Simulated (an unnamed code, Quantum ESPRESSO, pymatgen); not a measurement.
## RbAlF4: relaxed cells against the measured structure

The experiment: a structure determination of RbAlF4 (doi:10.1088/0022-3719/15/2/004, 1982; from the Crystallography Open Database) gives coordinates of symmetry P4/mbm and, in the standard setting, a = 5.1227 Å, c = 6.2815 Å; the temperature isn't stated. Of 1 other database entry left by a screen for date, conditions and known doubts (one for each paper, copies merged, outliers from papers on other subjects dropped), 1 agrees within 0.3 % on the edges; its volume differs by +0.1 %. The database also has entries of this formula in Pmmn, P4/mmm and I-4c2, which weren't examined. The runs start from another database entry of the same phase, not among these (a = 5.1375 Å, c = 6.2912 Å). The calculations give a static lattice, without the thermal and zero-point expansion that the measured cell holds, so a cell somewhat smaller than measured can be the better one. How near does each level of theory come, and at what cost?

Method: plane-wave DFT, scalar-relativistic, without spin-orbit coupling; levels PBEsol, LDA, PBEsol-D3(BJ) and r2SCAN+rVV10, program as each step says, in the unnamed code.

## Step 1: Set-up

Symmetry: P4/mbm, No. 127, tetragonal system. The conventional cell has a = 5.138 Å, b = 5.138 Å, c = 6.291 Å, α = 90.00°, β = 90.00°, γ = 90.00°. Nearest to Rb lie 12 F at 2.93 to 3.53 Å. Nearest to Al lie 6 F at 1.74 to 1.83 Å. F has 2 Al at 1.83 Å and 2 Rb at 3.53 Å nearest. Nearest to F lie 1 Al at 1.74 Å and 4 Rb at 2.93 Å. Farther neighbours and most contacts between anions are not listed.

## Step 2: PBEsol, the base run

PBEsol is the base level; it sets the cell against which the other runs are read. The cutoff is 420 eV.

Contents of input.yaml:

```yaml
crystal:
  lattice:
    - [5.1375, 0.0, 0.0]
    - [0.0, 5.1375, 0.0]
    - [0.0, 0.0, 6.2912]
  atoms:
    - { symbol: Rb, position: [0.0, 0.5, 0.5] }
    - { symbol: Rb, position: [0.5, 0.0, 0.5] }
    - { symbol: Al, position: [0.0, 0.0, 0.0] }
    - { symbol: Al, position: [0.5, 0.5, 0.0] }
    - { symbol: F, position: [0.2801, 0.2199, 0.0] }
    - { symbol: F, position: [0.7801, 0.2801, 0.0] }
    - { symbol: F, position: [0.7199, 0.7801, 0.0] }
    - { symbol: F, position: [0.2199, 0.7199, 0.0] }
    - { symbol: F, position: [0.0, 0.0, 0.2771] }
    - { symbol: F, position: [0.5, 0.5, 0.7229] }
    - { symbol: F, position: [0.0, 0.0, 0.7229] }
    - { symbol: F, position: [0.5, 0.5, 0.2771] }
kpoints:
  mp_grid: { grid: [5, 5, 4] }
scf:
  occupations: { method: fermi_dirac, width: 0.05 }
hamiltonian:
  xc: pbesol
  pseudopotentials: { kind: paw, paw: { folder: soft_1 }, xc_functional: pbe }
relax:
  f_tol: 0.01
  max_steps: 60
  cell: { stress_tol: 0.02 }
output:
  forces: true
  stress: true
```

Launch:

```console
$ dft run input.yaml --threads 4 --pin off --max-ram 8192MiB --backend cpu --events-out ev --progress --plain --runs-dir out
```

Numbers of over 12 decimals in the logs are rounded to 6 here.

Output:

```text
Engine: dft, x86_64-unknown-linux-gnu
Pseudopotentials: kind: paw
Pseudopotential: Rb, paw, valence charge 9, recommended cutoff 420 eV (normal), soft_1/Rb.paw
Pseudopotential: Al, paw, valence charge 3, recommended cutoff 420 eV (normal), soft_1/Al.paw
Pseudopotential: F, paw, valence charge 7, recommended cutoff 420 eV (normal), soft_1/F.paw
Functional definition: PBEsol
  exchange = pbesol_x
  correlation = pbesol_c
Crystal: 12 atoms, lattice volume = 166.049 Å³
Basis set: ecut = 420 eV, 3237 PW (Γ), exchange–correlation on 72×72×90 points (8 copies of the dense FFT grid, shifted against one another)
Bands: 52, of which v1, the nominal top of the filled ones, is band 40 counted from 1 (39 counted from 0)
Symmetry: 16 space group operations
Space group: P4/mbm (ITA 127), of the structure as read, at distance tolerance 5.5e-5 Å
k-points: 18 of 100
Non-local potential: Rb, projectors of the file, l = 0: 3, l = 1: 2, l = 2: 2
Non-local potential: Al, projectors of the file, l = 0: 2, l = 1: 2, l = 2: 1
Non-local potential: F, projectors of the file, l = 0: 2, l = 1: 2, l = 2: 1
PAW form: soft (Blöchl's): semilocal exchange-correlation on the pseudo side does not see the compensation charge
PAW frozen core: Rb, regenerated for the run's functional, and the local potential with it (the file was generated under x = pbe(κ = 0.804, μ = 0.219515), c = pbe(β = 0.066725))
PAW frozen core: Al, regenerated for the run's functional, and the local potential with it (the file was generated under x = pbe(κ = 0.804, μ = 0.219515), c = pbe(β = 0.066725))
PAW frozen core: F, regenerated for the run's functional, and the local potential with it (the file was generated under x = pbe(κ = 0.804, μ = 0.219515), c = pbe(β = 0.066725))
PAW one-centre angular grid: Rb, 110 points (default); XC on 64 Gauss nodes
PAW one-centre angular grid: Al, 110 points (default); XC on 64 Gauss nodes
PAW one-centre angular grid: F, 110 points (default); XC on 64 Gauss nodes
Initial density: superposition of atomic densities (chi_scale 0.1, normalization cell, long waves kept (reshape's long-wave potential 0.31 eV rms))
Initial wavefunctions: pseudopotential atomic-orbital guess
Functional: x = pbesol(κ = 0.804, μ = 0.123457), c = pbesol(β = 0.046)
SCF iter   1: F=—  HF=-13912.088912 eV  |F-HF|=—  |Δ(HF+E_count)|=         —  Δρ=6.86e-2  dr2=1.65e1  ethr=3.10e-3  ⟨swp⟩=8.7  Hψ=4572  notcnv=0  defer=3
preconditioner: auto → Resta (q_TF=auto, 2.416 Å⁻¹)  ε∞=4.0  [insulator: Δε(μ)=2.264 eV  Ē_g=14.549 eV  σ=0.050 eV  W_gap=1.00  n_scr=36 (ndim 8)  ℏωp=25.1 eV  f_vac=0.000  D(μ)=0.00/eV (n_scr^D=0)  ε∞_Penn≈4.0]
SCF iter   2: F=—  HF=-13907.437343 eV  |F-HF|=—  |Δ(HF+E_count)|=    4.65e0  Δρ=3.08e-2  dr2=5.59e0  ethr=3.10e-3  ⟨swp⟩=3.1  Hψ=2042  notcnv=0  defer=94
SCF iter   3: F=—  HF=-13905.159824 eV  |F-HF|=—  |Δ(HF+E_count)|=    2.28e0  Δρ=2.49e-2  dr2=1.26e0  ethr=3.10e-3  ⟨swp⟩=3.3  Hψ=2163  notcnv=0  defer=89
SCF iter   4: F=—  HF=-13904.678834 eV  |F-HF|=—  |Δ(HF+E_count)|=   4.81e-1  Δρ=6.94e-3  dr2=1.39e-1  ethr=1.58e-3  ⟨swp⟩=3.6  Hψ=1723  notcnv=0  defer=90
SCF iter   5: F=—  HF=-13904.643082 eV  |F-HF|=—  |Δ(HF+E_count)|=   3.58e-2  Δρ=2.38e-3  dr2=6.37e-3  ethr=1.73e-4  ⟨swp⟩=4.1  Hψ=1893  notcnv=0  defer=88
SCF iter   6: F=—  HF=-13904.645709 eV  |F-HF|=—  |Δ(HF+E_count)|=   2.63e-3  Δρ=2.07e-3  dr2=4.04e-3  ethr=7.96e-6  ⟨swp⟩=2.0  Hψ=1825  notcnv=0  defer=88
SCF iter   7: F=—  HF=-13904.644947 eV  |F-HF|=—  |Δ(HF+E_count)|=   7.62e-4  Δρ=3.27e-4  dr2=1.73e-4  ethr=5.05e-6  ⟨swp⟩=2.0  Hψ=1456  notcnv=0  defer=88
SCF iter   8: F=—  HF=-13904.645035 eV  |F-HF|=—  |Δ(HF+E_count)|=   8.83e-5  Δρ=6.51e-5  dr2=8.22e-6  ethr=2.16e-7  ⟨swp⟩=2.0  Hψ=1447  notcnv=0  defer=88
SCF iter   9: F=—  HF=-13904.644426 eV  |F-HF|=—  |Δ(HF+E_count)|=   6.09e-4  Δρ=1.39e-5  dr2=4.15e-7  ethr=1.03e-8  ⟨swp⟩=2.0  Hψ=1540  notcnv=0  defer=88
SCF iter  10: F=-13904.644426 eV  HF=-13904.644426 eV  |F-HF|=1.97e-8  |Δ(HF+E_count)|=   4.33e-7  Δρ=2.38e-6  dr2=8.32e-9  ethr=1.25e-10  ⟨swp⟩=5.0  Hψ=3301  notcnv=0
SCF 1 converged in 10 iterations: F = -13904.644426 eV  dr2 = 8.32e-9
  greatest PAW one-centre occupation: 0.973 electrons in one spin orbital (limit 2), on the Rb atom at site 1 (counted from 0), in its partial waves of l = 0
relax step   1: F+E_penalty+E_count = -13904.64442606 eV  Δ(F+E_penalty+E_count) = +0.000e0 eV  max|allowed force component| = 5.909e-1 eV/Å  Δτ_max = 0.0000 Å  P = +1.837 GPa  Ω = 166.049 Å³  (10 SCF iters, dr2 threshold 1.00e-7 eV, accepted)
[... from here on, the SCF cycles and remarks between the steps are left out ...]
relax step   2: F+E_penalty+E_count = -13904.66958332 eV  Δ(F+E_penalty+E_count) = -2.516e-2 eV  max|allowed force component| = 2.421e-1 eV/Å  Δτ_max = 0.0350 Å  P = +1.532 GPa  Ω = 164.292 Å³  energy of the carried Pulay correction = +3.690e-3 eV  (5 SCF iters, dr2 threshold 1.20e-6 eV, accepted)
relax step   3: F+E_penalty+E_count = -13904.68151343 eV  Δ(F+E_penalty+E_count) = -1.193e-2 eV  max|allowed force component| = 9.443e-2 eV/Å  Δτ_max = 0.0064 Å  P = +0.417 GPa  Ω = 166.312 Å³  energy of the carried Pulay correction = -5.493e-4 eV  (5 SCF iters, dr2 threshold 1.20e-6 eV, accepted)
relax step   4: F+E_penalty+E_count = -13904.68728070 eV  Δ(F+E_penalty+E_count) = -5.767e-3 eV  max|allowed force component| = 3.283e-2 eV/Å  Δτ_max = 0.0259 Å  P = +0.239 GPa  Ω = 166.133 Å³  energy of the carried Pulay correction = -1.738e-4 eV  (5 SCF iters, dr2 threshold 1.20e-6 eV, accepted)
relax step   5: F+E_penalty+E_count = -13904.69223545 eV  Δ(F+E_penalty+E_count) = -4.955e-3 eV  max|allowed force component| = 7.687e-2 eV/Å  Δτ_max = 0.0909 Å  P = -0.301 GPa  Ω = 165.417 Å³  energy of the carried Pulay correction = +1.324e-3 eV  (7 SCF iters, dr2 threshold 5.63e-7 eV, accepted)
relax step   6: F+E_penalty+E_count = -13904.69413974 eV  Δ(F+E_penalty+E_count) = -1.904e-3 eV  max|allowed force component| = 1.830e-3 eV/Å  Δτ_max = 0.0245 Å  P = +0.001 GPa  Ω = 165.497 Å³  energy of the carried Pulay correction = +1.156e-3 eV  (5 SCF iters, dr2 threshold 8.17e-7 eV, accepted)
relax step   7: F+E_penalty+E_count = -13904.69309420 eV  Δ(F+E_penalty+E_count) = +1.046e-3 eV  max|allowed force component| = 1.778e-3 eV/Å  Δτ_max = 0.0000 Å  P = -0.009 GPa  Ω = 165.497 Å³  stress off target by 2.07e-2 GPa  SCF on the basis re-selected at this cell (its energy is not comparable with the rows above)  (6 SCF iters)
relax step   8: F+E_penalty+E_count = -13904.69307670 eV  Δ(F+E_penalty+E_count) = +1.751e-5 eV  max|allowed force component| = 4.755e-4 eV/Å  Δτ_max = 0.0016 Å  P = +0.001 GPa  Ω = 165.509 Å³  energy of the carried Pulay correction = -2.465e-5 eV  (5 SCF iters, dr2 threshold 1.07e-9 eV, accepted)
relax step   9: F+E_penalty+E_count = -13904.69313060 eV  Δ(F+E_penalty+E_count) = -5.391e-5 eV  max|allowed force component| = 4.829e-4 eV/Å  Δτ_max = 0.0000 Å  P = +0.001 GPa  Ω = 165.509 Å³  stress off target by 2.79e-3 GPa  SCF on the basis re-selected at this cell (its energy is not comparable with the rows above)  (5 SCF iters)
basis re-selected at this cell: Δ(F+E_penalty+E_count) = -5.391e-5 eV, ΔP = +0.000 GPa vs the last step (what re-selecting the basis moved, of the pressure what is left beyond the Pulay correction that the steps carried, after the strain that the cell walked since its last selection, with what the two solves' SCF thresholds leave and, on support functions, any second-order correction that the steps lacked; it is no m [...]
SCF converged after 5 iterations
Free energy (F): -13904.693131 eV
Harris-Foulkes:  -13904.693131 eV  (|F-HF|=1.46e-11)
Internal energy: -13904.693131 eV  (E = F + TS)
E sigma→0 (E₀):  -13904.693131 eV
Fermi energy:    5.615087 eV
--- Per-component energies (eV) ---
  E_band       = -423.557776
  E_kinetic    = 2003.467259
  E_local      = -6019.468876  (includes V_loc(G=0)·N_el)
  E_nonlocal   = 1096.510652
  E_hartree    = 2137.653134
  E_xc         = -932.692249
  E_vxc        = -1106.376557  (∫ρ·V_xc dr)
  E_paw        = -7647.055803  (= ΣΔE_a)
  E_vpaw       = -673.002104  (= ΣTr[D̂ρ^β])
  E_aug_tail   = 0.005639  (compensation charges beyond the density's cutoff)
  E_ewald      = -4543.738049
  E_core_change = 0.625162  (= ΣΔE_core)
  E_smearing   = -0.000000  (= −TS)
  E_closure    = -0.000000  (closes the sum)
  Σ components = -13904.693131   (vs F -13904.693131, Δ=0.00e0)
--- Forces (eV/Å), atoms counted from 1 ---
  atom   1  Rb     0.00000000     0.00000000     0.00000000
  atom   2  Rb     0.00000000     0.00000000     0.00000000
  atom   3  Al     0.00000000     0.00000000     0.00000000
  atom   4  Al     0.00000000     0.00000000     0.00000000
  atom   5  F     -0.00022145     0.00022145     0.00000000
  atom   6  F     -0.00022145    -0.00022145     0.00000000
  atom   7  F      0.00022145    -0.00022145     0.00000000
  atom   8  F      0.00022145     0.00022145     0.00000000
  atom   9  F      0.00000000     0.00000000     0.00048294
  atom  10  F      0.00000000     0.00000000    -0.00048294
  atom  11  F      0.00000000     0.00000000    -0.00048294
  atom  12  F      0.00000000     0.00000000     0.00048294
  max |Σ_I F_I| component: 8.85e-19 eV/Å
--- Stress (GPa, compression-positive) ---
        0.000626       0.000000       0.000000
        0.000000       0.000626       0.000000
        0.000000       0.000000       0.002786
  P = ⅓ Tr σ = 0.0013 GPa (0.013 kbar)
--- Relaxed structure (7 steps of the walk, 7 accepted, 2 SCFs on fresh bases) ---
  F+E_penalty+E_count = -13904.69313060 eV   max|allowed force component| = 4.829e-4 eV/Å   (the final SCF, on the basis selected at the relaxed cell)
  cell:  # Å, volume = 165.5086 Å³
    - [5.128792, 0, 0.0]
    - [0, 5.128792, 0.0]
    - [0.0, 0.0, 6.292022]
  atoms:
    - { symbol: Rb, position: [0, 0.5, 0.5] }
    - { symbol: Rb, position: [0.5, 0, 0.5] }
    - { symbol: Al, position: [0, 0, 0] }
    - { symbol: Al, position: [0.5, 0.5, 0] }
    - { symbol: F, position: [0.294273, 0.205727, 0] }
    - { symbol: F, position: [0.794273, 0.294273, 0] }
    - { symbol: F, position: [0.705727, 0.794273, 0] }
    - { symbol: F, position: [0.205727, 0.705727, 0] }
    - { symbol: F, position: [0, 0, 0.281390] }
    - { symbol: F, position: [0.5, 0.5, 0.718610] }
    - { symbol: F, position: [0, 0, 0.718610] }
    - { symbol: F, position: [0.5, 0.5, 0.281390] }
```

Wall time 18 s (4 threads of Intel Xeon Platinum 8375C at 2.90GHz (Ice Lake), shared host); peak memory 0.62 GiB.

The PAW files were generated with PBE; the program regenerates their frozen core and local potential for this functional.

Step by step:

| step | energy less that of the first step (eV) | largest force component (eV/Å) | pressure (GPa) | volume (Å³) |
| --- | --- | --- | --- | --- |
| 1 | 0.0000 | 0.5909 | 1.84 | 166.05 |
| 2 | -0.0252 | 0.2421 | 1.53 | 164.29 |
| 3 | -0.0371 | 0.0944 | 0.42 | 166.31 |
| 4 | -0.0429 | 0.0328 | 0.24 | 166.13 |
| 5 | -0.0478 | 0.0769 | -0.30 | 165.42 |
| 6 | -0.0497 | 0.0018 | 0.00 | 165.50 |
| 7* | -0.0487 | 0.0018 | -0.01 | 165.50 |
| 8 | -0.0487 | 0.0005 | 0.00 | 165.51 |
| 9* | -0.0487 | 0.0005 | 0.00 | 165.51 |

Relaxation steps marked * repeat the geometry before them on a plane-wave basis chosen anew for their cell, so energy and pressure can jump there.

Forces are held to the 16 operations that the run works with; a distortion that breaks them can't arise in this run.

| conventional cell, symmetrised | before | after | change |
| --- | --- | --- | --- |
| a (Å) | 5.138 | 5.129 | -0.2 % |
| b (Å) | 5.138 | 5.129 | -0.2 % |
| c (Å) | 6.291 | 6.292 | +0.0 % |
| volume (Å³/atom) | 13.84 | 13.79 | -0.3 % |

The atoms that moved most (Å, as changes of fractional coordinates times the final cell):

| atom | dx | dy | dz | length |
| --- | --- | --- | --- | --- |
| F8 | -0.073 | -0.073 | 0.000 | 0.103 |
| F5 | 0.073 | -0.073 | 0.000 | 0.103 |
| F7 | -0.073 | 0.073 | 0.000 | 0.103 |
| F6 | 0.073 | 0.073 | 0.000 | 0.103 |
| F12 | 0.000 | 0.000 | 0.027 | 0.027 |
| F9 | 0.000 | 0.000 | 0.027 | 0.027 |
| F11 | 0.000 | 0.000 | -0.027 | 0.027 |
| F10 | 0.000 | 0.000 | -0.027 | 0.027 |

The relaxed structure:

```
Rb Al F
1.0
     5.12879    0.00000    0.00000
     0.00000    5.12879    0.00000
     0.00000    0.00000    6.29202
Rb Al F
2 2 8
Direct
  0.00000 0.50000 0.50000
  0.50000 0.00000 0.50000
  0.00000 0.00000 0.00000
  0.50000 0.50000 0.00000
  0.29427 0.20573 0.00000
  0.79427 0.29427 0.00000
  0.70573 0.79427 0.00000
  0.20573 0.70573 0.00000
  0.00000 0.00000 0.28139
  0.50000 0.50000 0.71861
  0.00000 0.00000 0.71861
  0.50000 0.50000 0.28139
```

Conventional cell: a = 5.1288 Å (+0.12 %), c = 6.2920 Å (+0.17 %); volume 13.792 Å³ an atom.

PBEsol: volume error +0.4 %.

## Step 3: LDA

The local density approximation comes next; it usually gives cells that are too small.

Edit input.yaml of step 2 so:

```diff
@@ -23,3 +23,3 @@
 hamiltonian:
-  xc: pbesol
+  xc: lda
   pseudopotentials: { kind: paw, paw: { folder: soft_1 }, xc_functional: pbe }
```

Output:

```text
[...]
Crystal: 12 atoms, lattice volume = 166.049 Å³
Basis set: ecut = 420 eV, 3237 PW (Γ)
Bands: 52, of which v1, the nominal top of the filled ones, is band 40 counted from 1 (39 counted from 0)
Symmetry: 16 space group operations
[...]
k-points: 18 of 100
[...]
- { symbol: Al, position: [0.5, 0.5, 0.0] }
    - { symbol: F, position: [0.303995, 0.196005, 0.0] }
    - { symbol: F, position: [0.803995, 0.303995, 0.0] }
    - { symbol: F, position: [0.696005, 0.803995, 0.0] }
    - { symbol: F, position: [0.196005, 0.696005, 0.0] }
    - { symbol: F, position: [0, 0, 0.285170] }
    - { symbol: F, position: [0.5, 0.5, 0.714830] }
    - { symbol: F, position: [0, 0, 0.714830] }
    - { symbol: F, position: [0.5, 0.5, 0.285170] }
[key lines of the parts left out:]
SCF converged after 4 iterations
Free energy (F): -13736.296891 eV
Fermi energy:    6.081028 eV
P = ⅓ Tr σ = -0.0019 GPa (-0.019 kbar)
```

Wall time 21 s (4 threads); peak memory 0.62 GiB.

Conventional cell: a = 5.0138 Å (-2.13 %), c = 6.1445 Å (-2.18 %); volume 12.872 Å³ an atom.

LDA: volume error -6.3 %, against +0.4 % for PBEsol; the edges move by 2.34 % at most.

## Step 4: PBEsol (QE, GBRV)

PBEsol is run once more in Quantum ESPRESSO, as an independent check.

Contents of pw.in:

```
&control
  calculation = 'vc-relax'
  pseudo_dir = './'
  outdir = './tmp'
  disk_io = 'none'
  tstress = .true.
  tprnfor = .true.
  forc_conv_thr = 3.89e-04
  etot_conv_thr = 1.0e-4
  nstep = 60
/
&system
  ibrav = 0
  nat = 12
  ntyp = 3
  ecutwfc = 40
  ecutrho = 240
  occupations = 'smearing'
  smearing = 'fd'
  degauss = 0.00367
/
&electrons
  conv_thr = 6.0e-08
  mixing_beta = 0.4
  electron_maxstep = 120
/
&ions
/
&cell
  press_conv_thr = 0.15
/
ATOMIC_SPECIES
  Rb 85.468 rb_pbesol_v1.uspp.F.UPF
  Al 26.982 al_pbesol_v1.uspp.F.UPF
  F 18.998 f_pbesol_v1.4.uspp.F.UPF
CELL_PARAMETERS angstrom
  5.13750000 0.00000000 0.00000000
  0.00000000 5.13750000 0.00000000
  0.00000000 0.00000000 6.29120000
ATOMIC_POSITIONS crystal
  Rb 0.00000000 0.50000000 0.50000000
  Rb 0.50000000 0.00000000 0.50000000
  Al 0.00000000 0.00000000 0.00000000
  Al 0.50000000 0.50000000 0.00000000
  F 0.28010000 0.21990000 0.00000000
  F 0.78010000 0.28010000 0.00000000
  F 0.71990000 0.78010000 0.00000000
  F 0.21990000 0.71990000 0.00000000
  F 0.00000000 0.00000000 0.27710000
  F 0.50000000 0.50000000 0.72290000
  F 0.00000000 0.00000000 0.72290000
  F 0.50000000 0.50000000 0.27710000
K_POINTS automatic
  5 5 4 0 0 0
```

Launch:

```console
$ OMP_NUM_THREADS=1 mpirun -n 4 pw.x -nk 4 -in pw.in > pw.x.log
```

Output:

```text
Program PWSCF v.7.5 starts

     This program is part of the open-source Quantum ESPRESSO suite
     for quantum simulation of materials; please cite
         "P. Giannozzi et al., J. Phys.:Condens. Matter 21 395502 (2009);
         "P. Giannozzi et al., J. Phys.:Condens. Matter 29 465901 (2017);
         "P. Giannozzi et al., J. Chem. Phys. 152 154105 (2020);
          URL
     in publications or presentations arising from this work. More details at

[...]
0.00000000  -0.00000287   0.00000000            0.00       -0.42        0.00
   0.00000000   0.00000000  -0.00000232            0.00        0.00       -0.34

     Message from routine punch:
     Nothing written, as per user request (disk_io='none')

     [... timings left out ...]
=------------------------------------------------------------------------------=
   JOB DONE.
=------------------------------------------------------------------------------=
[key lines of the parts left out:]
!    total energy              =    -509.36972970 Ry
the Fermi energy is     5.6167 ev
convergence has been achieved in  10 iterations
```

Conventional cell: a = 5.1208 Å (-0.04 %), c = 6.2868 Å (+0.09 %); volume 13.738 Å³ an atom.

PBEsol (QE, GBRV): volume error 0.0 %, against +0.4 % for PBEsol; the edges move by 0.15 % at most.

[end of part 1 of 2]

[Logs are printed without paths, hosts, clocks, repeated set-up lines and the standing remarks that a program may print on its own settings, such as how far it seeks lower states.]

[Hosts, paths, dates, database ids (printed as entryN), source tags and the programs' standing remarks are cut or masked in the printed files.]

[Quantum ESPRESSO's closing line is left out.]
